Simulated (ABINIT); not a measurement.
# A GW chain in ABINIT: GaS (P6_3/mmc), part 3 of 3

Wanted: ground state, empty states, screening and self-energy for GaS (P6_3/mmc).

ABINIT 10.8.3; PBE and many-body steps on it, plane waves. Known limits of the many-body steps: not at the basis limit; no spin-orbit coupling; coarse k mesh.

So far. Step 4 (Empty states on the mesh, 3×3×1 mesh, 290 bands): On this mesh the gap is 1.644 eV. The earlier step found 1.582 eV, so this mesh misses an edge. Step 5 (Screening, 3×3×1 mesh, 264 bands, screening to 130.6 eV): Local fields lower ε∞ by 13 %. On a Γ-centred mesh this coarse the value itself is usually too large, while a short band sum pulls it down.

## (6) Self-energy, 3×3×1 mesh, 264 bands, screening to 130.6 eV

The self-energy is evaluated for the states that the input lists, and the levels follow from it, in one-shot runs by the linearised quasiparticle equation.

This step: G0W0 on PBE, plane waves, norm-conserving pseudopotentials.

run.abi reads:

```
acell 3*1.0 Angstrom
rprim 
  3.585000000019 -0.000000000004 0.000000000000
  -1.792500000006 3.104701072586 0.000000000000
  0.000000000000 0.000000000000 15.500000000000
ntypat 2
znucl 31 16
natom 8
typat 1 1 1 1 2 2 2 2
xred 
  0.333333333333 0.666666666667 0.170000000000
  0.666666666667 0.333333333333 0.670000000000
  0.333333333333 0.666666666667 0.330000000000
  0.666666666667 0.333333333333 0.830000000000
  0.333333333333 0.666666666667 0.600000000000
  0.666666666667 0.333333333333 0.100000000000
  0.333333333333 0.666666666667 0.900000000000
  0.666666666667 0.333333333333 0.400000000000
pp_dirpath "pseudos"
pseudos "Ga.upf, S.upf"
ecut 45
ngkpt 3 3 1
nshiftk 1
shiftk 0 0 0
kptopt 1
chksymbreak 0
istwfk *1
occopt 1
irdwfk 1
optdriver 4
nband 264
gwcalctyp 0
ecutsigx 45
symsigma 1
nkptgw 1
kptgw 
  0.0000000000 0.0000000000 0.0000000000
bdgw 
  52 56
ecuteps 4.8
irdscr 1
ppmodel 1
indata_prefix "in"
outdata_prefix "out"
tmpdata_prefix "tmp"
```

Run with:

```bash
> OMP_NUM_THREADS=1 mpirun -n 8 abinit run.abi > log
```

Numbers of over 12 decimals in the logs are rounded to 6 here.

The program printed:

```text
.Version 10.8.3 of ABINIT. v10.8.2 released Aug 2026.

 Symmetries : space group P6_3/m m c (#194); Bravais hP (primitive hexag.)
[... echo of the input left out ...]
== DATASET  1 ==================================================================
-   mpi_nproc: 8, omp_nthreads: 1 (-1 if OMP is not activated)

--- !DatasetInfo
iteration_state: {dtset: 1, }
dimensions: {natom: 8, nkpt: 3, mband: 264, nsppol: 1, nspinor: 1, nspden: 1, mpw: 16842, }
cutoff_energies: {ecut:  45.0, pawecutdg:  -1.0, }
electrons: {nelect:   1.08000000E+02, charge:   0.00000000E+00, occopt:   1.00000000E+00, tsmear:   1.00000000E-02, }

 SIGMA: Calculation of the GW corrections

 Based on a program developped by R.W. Godby, V. Olevano, G. Onida, and L. Reining.
 Incorporated in ABINIT by V. Olevano, G.-M. Rignanese, and M. Torrent.
.Using double precision arithmetic ; gwpc =  8

[... cell and pseudopotentials left out ...]
--------------------------------------------------------------------------------

 ==== K-mesh for the wavefunctions ====
 Number of points in the irreducible wedge :     3
[... list of points left out ...]
 Together with 24 symmetry operations and time-reversal symmetry
 yields     9 points in the full Brillouin Zone.

 ==== Q-mesh for screening function ====
 Number of points in the irreducible wedge :     3
[... list of points left out ...]
 Together with 24 symmetry operations and time-reversal symmetry
 yields     9 points in the full Brillouin Zone.

 vcoul_init : cutoff-mode = AUXILIARY_FUNCTION
 q-points for optical limit:   1
     1)      0.000010    0.000020    0.000030
 setmesh: FFT mesh size selected  =    36x   36x  180
          total number of points  =       233280

 Number of electrons calculated from density =  108.0000; Expected =  108.0000
 average of density, n =  0.092766
 r_s =    1.3704
 omega_plasma =   29.3798 [eV]

 === KS Band Gaps ===
  >>>> For spin  1
   Minimum direct gap =   1.6435 [eV], located at k-point      :   0.0000  0.0000  0.0000
   Fundamental gap    =   1.6435 [eV], Top of valence bands at :   0.0000  0.0000  0.0000
                                       Bottom of conduction at :   0.0000  0.0000  0.0000
 SIGMA fundamental parameters:
 PLASMON POLE MODEL  1
 number of plane-waves for SigmaX                16751
 number of plane-waves for SigmaC and W            587
 number of plane-waves for wavefunctions         16751
 number of bands                                   264
 number of independent spin polarizations            1
 number of spinorial components                      1
 number of k-points in IBZ                           3
 number of q-points in IBZ                           3
 number of symmetry operations                      24
 number of k-points in BZ                            9
 number of q-points in BZ                            9
 number of frequencies for dSigma/dE                 9
 frequency step for dSigma/dE [eV]                0.25
 number of omega for Sigma on real axis              0
 max omega for Sigma on real axis  [eV]           0.00
 zcut for avoiding poles [eV]                     0.10

 EPSILON^-1 parameters (SCR file):
 dimension of the eps^-1 matrix on file            587
 dimension of the eps^-1 matrix used               587
 number of plane-waves for wavefunctions         16751
 number of bands                                   264
 number of q-points in IBZ                           3
 number of frequencies                               2
 number of real frequencies                          1
 number of imag frequencies                          1

 matrix elements of self-energy operator (all in [eV])

 Perturbative Calculation

--- !SelfEnergy_ee
iteration_state: {dtset: 1, }
kpoint     : [   0.000,    0.000,    0.000, ]
spin       : 1
KS_gap     :    1.644
QP_gap     :    2.742
Delta_QP_KS:    1.099
data: !SigmaeeData |
     Band     E0 <VxcDFT>   SigX SigC(E0)      Z dSigC/dE  Sig(E)    E-E0       E
       52   3.102 -14.314 -17.624   2.447   0.776  -0.289 -14.984  -0.669   2.433
       53   3.102 -14.314 -17.624   2.447   0.776  -0.289 -14.984  -0.669   2.433
       54   4.527 -13.446 -15.736   1.539   0.783  -0.276 -14.034  -0.588   3.938
       55   6.170 -12.608  -8.033  -3.934   0.797  -0.255 -12.097   0.510   6.681
       56   6.872 -12.992  -8.247  -4.022   0.791  -0.264 -12.420   0.572   7.444

== END DATASET(S) ==============================================================
================================================================================

 -outvars: echo values of variables after computation  --------
           etotal      0.0000000000E+00
            nband         264
             nkpt           3
          spgroup         194
 [... the other variables as echoed above ...]

 Calculation completed.
```

Wall time 24 s (8 MPI ranks of Intel Xeon Platinum 8259CL at 2.50GHz (Skylake/Cascade Lake), shared host); peak memory 2.8 GiB; 3.2 min of CPU time.

Numbers from this step:

- G0W0 gap on the points computed: 2.743 eV
- starting gap on the mesh: 1.644 eV
- k of the valence top: 0, 0, 0
- k of the conduction bottom: 0, 0, 0
- Z at the valence top: 0.783
- Z at the conduction bottom: 0.797
- least direct G0W0 gap on the computed points: 2.743 eV

The gap on the mesh goes from 1.64 eV to 2.74 eV, a correction of +1.10 eV. The start differs from the 1.58 eV found before because the two sample other k points.

Limits: finite bands, cutoff and mesh; no spin-orbit coupling; coarse k mesh. v1 is the top filled band, c1 the lowest empty one. Levels before and after the correction, in eV, zero at the valence-band top of each column:

```tsv
	conduction bottom	valence top
Kohn-Sham	1.64	0.00
G0W0	2.74	0.00
```

```tsv
	level	energy (eV)
Kohn-Sham	Γ v3-v2	-1.424
Kohn-Sham	Γ v1	0.000
Kohn-Sham	Γ c1	1.644
Kohn-Sham	Γ c2	2.345
G0W0	Γ v3-v2	-1.505
G0W0	Γ v1	0.000
G0W0	Γ c1	2.743
G0W0	Γ c2	3.506
```

## (7) Where the time went

Times are wall times on 8 MPI ranks of Intel Xeon Platinum 8259CL at 2.50GHz (Skylake/Cascade Lake), shared host, good to a factor of about two.

```tsv
step	time	share	memory (GiB)
ground state	4.3 min	21 %	1.7
bands along the symmetry lines	5.1 min	25 %	1.6
empty states on the mesh	8.1 min	39 %	1.1
screening	3 min	14 %	4.7
self-energy	24 s	2 %	2.8
```

## (8) Results

```
PBE gap                              : 1.58 eV, indirect
G0W0 gap on the mesh                 : 2.74 eV
G0W0 gap over the zone (rigid shift) : 2.68 eV
GW settings                          : 3×3×1 mesh, 264 bands, screening to 130.6 eV, Godby-Needs plasmon pole
known limits                         : not at the basis limit; no spin-orbit coupling; coarse k mesh
```

G0W0 moves the gap on the mesh from 1.64 eV to 2.74 eV (+1.10 eV), with Z of 0.78 and 0.80 at the edges. The mesh misses the band edges by 0.06 eV in all; a rigid shift gives 2.68 eV for the zone. Local fields lower the RPA ε∞ on this mesh from 11.05 to 9.64; a Γ-centred mesh this coarse tends to raise both, most where the direct gap is narrow, while a short band sum lowers them. Only 1 of the mesh's irreducible points was corrected, so a valley elsewhere could overtake. The dearest step here is «empty states on the mesh». Against experiment, by G0W0@PBE: the direct gap of 2.74 eV lies −0.31 eV from the measured 3.05 eV (direct, 77 K, quoted 2022); the gap of 2.68 eV lies +0.10 eV from the measured 2.58 eV (indirect, 300 K, 2024); the gap of 2.68 eV lies +0.16 eV from the measured 2.52 eV (optical, 2022). An exciton line or allowed optical edge lies below the quasiparticle gap by the binding energy; a forbidden edge can push the onset above it. The calculation has static nuclei and no excitons; a measured gap holds zero-point and thermal motion, which mostly lowers it. Bands and cutoff are finite, so the gap is not at the basis limit. The miss can reach some tenths of an eV and take either sign; the mesh is an error of its own. In the G0W0 run levels were corrected at 1 k point alone, so a gap called «on the mesh» is the least over those, and an edge elsewhere would be missed. A denser mesh or path gives a starting gap of 1.58 eV: the GW mesh misses a band edge, so its gaps are not the fundamental one. The 3×3×1 mesh is coarse for this cell, which bears on the long-range parts of exchange and screening. The many-body steps are scalar-relativistic: spin-orbit coupling is not in them.

[Paths, hosts, dates, memory and timing lines, banners, echoed tables and standing remarks are left out of the program output.]

[Logs are printed without paths, hosts, clocks, repeated set-up lines and the standing remarks that a program may print on its own settings, such as how far it seeks lower states.]

[Runs of the session that timed out or met a known fault of the program may be left out.]

[Hosts, paths, dates, database ids (printed as entryN), source tags and the programs' standing remarks are cut or masked in the printed files.]

[G0W0 gaps are taken among the corrected bands and points alone; a level outside them can change the order at an edge.]

[Where the unnamed code stands beside ABINIT at settings called matched, ABINIT's density can come from a denser mesh and the files from another edition; pairs whose starting gaps differed by over 0.03 eV were left out, so agreement reads better than it is.]
